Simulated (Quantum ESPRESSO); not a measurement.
Computed results, one entry a study.

## CsH (Fm-3m): modes at Γ and the response to a field

The structure is cubic, space group Fm-3m (No. 225). Conventional cell: a = 6.094 Å, b = 6.094 Å, c = 6.094 Å, α = 90.00°, β = 90.00°, γ = 90.00°. Cs has 6 H at 3.05 Å nearest. Nearest to H lie 6 Cs at 3.05 Å. Farther neighbours are not listed.

```xyz
2
Lattice="-3.0470 0.0000 3.0470 0.0000 3.0470 3.0470 -3.0470 3.0470 0.0000" Properties=species:S:1:pos:R:3 pbc="T T T"
Cs    0.0000    0.0000    0.0000
H    -3.0470    3.0470    3.0470
```

```
method                                                                 : DFT LDA, scalar-relativistic, plane waves, PseudoDojo norm-conserving pseudopotentials
program                                                                : Quantum ESPRESSO 7.5
settings of one run                                                    : cutoff 81 Ry, 8×8×8 k-mesh, fixed occupations, response threshold 1.00e-18, field response on, q point (0, 0, 0)
notes                                                                  : The database entry behind the starting cell differs from later determinations by our own check (0.1 to 0.3 % short, probably kX units). These are harmonic frequencies at zero temperature: anharmonic shifts and linewidths and thermal expansion are left out. Spin-orbit coupling is left out, which can matter for the heavy elements here.
space group after relaxation                                           : Fm-3m
volume per atom                                                        : 28.3 Å³
gap on the k-mesh                                                      : 1.75 eV
highest optical zone-centre mode (no LO-TO term)                       : 452.8 cm⁻¹
highest mode moved by the LO-TO term                                   : 724.0 cm⁻¹
mean high-frequency dielectric constant                                : 3.60
largest Born charge in size (third of the trace)                       : 1.15 e
mean static dielectric constant                                        : 9.21
imaginary optical modes at the zone centre (no q mesh in this session) : none
```

At the LDA level the optical modes of CsH (Fm-3m) at the zone centre (no LO-TO term) lie at 453 cm⁻¹. Along the directions run, the highest mode that the macroscopic field moves lies at 724 cm⁻¹.

Wall times in the study that this comes from, which may hold more runs than are used here (LDA, CsH, 2 atoms), on shared hosts:

| program | run | k-mesh | cutoff | hardware | runs | wall time |
| --- | --- | --- | --- | --- | --- | --- |
| Quantum ESPRESSO's pw.x | SCF | 6×6×6 | 81 Ry | 4 MPI ranks of Arm Neoverse V1 | 1 | 4.8 s |
| Quantum ESPRESSO's pw.x | cell relaxation | 8×8×8 | 97 Ry | 4 MPI ranks of Arm Neoverse V1 | 1 | 95 s |
| Quantum ESPRESSO's pw.x | SCF | 8×8×8 | 81 Ry | 4 MPI ranks of Arm Neoverse V1 | 5 | 8 to 8.7 s each |
| Quantum ESPRESSO's ph.x | phonons by linear response | 8×8×8 | 81 Ry | 4 MPI ranks of Arm Neoverse V1 | 5 | 91 to 98 s each |
| Quantum ESPRESSO's dynmat.x | zone-centre modes, IR and Raman | 8×8×8 | 81 Ry | 1 thread of Arm Neoverse V1 | 2 | 0.45 to 0.46 s each |

Each time is that of one step. Some steps read the files of earlier runs, which need not all be listed here.

[Host names and launcher messages were left out of these logs when they were recorded.]

[Logs are printed without paths, hosts, clocks, repeated set-up lines and the standing remarks that a program may print on its own settings, such as how far it seeks lower states.]

[Hosts, paths, dates, database ids (printed as entryN), source tags and the programs' standing remarks are cut or masked in the printed files.]
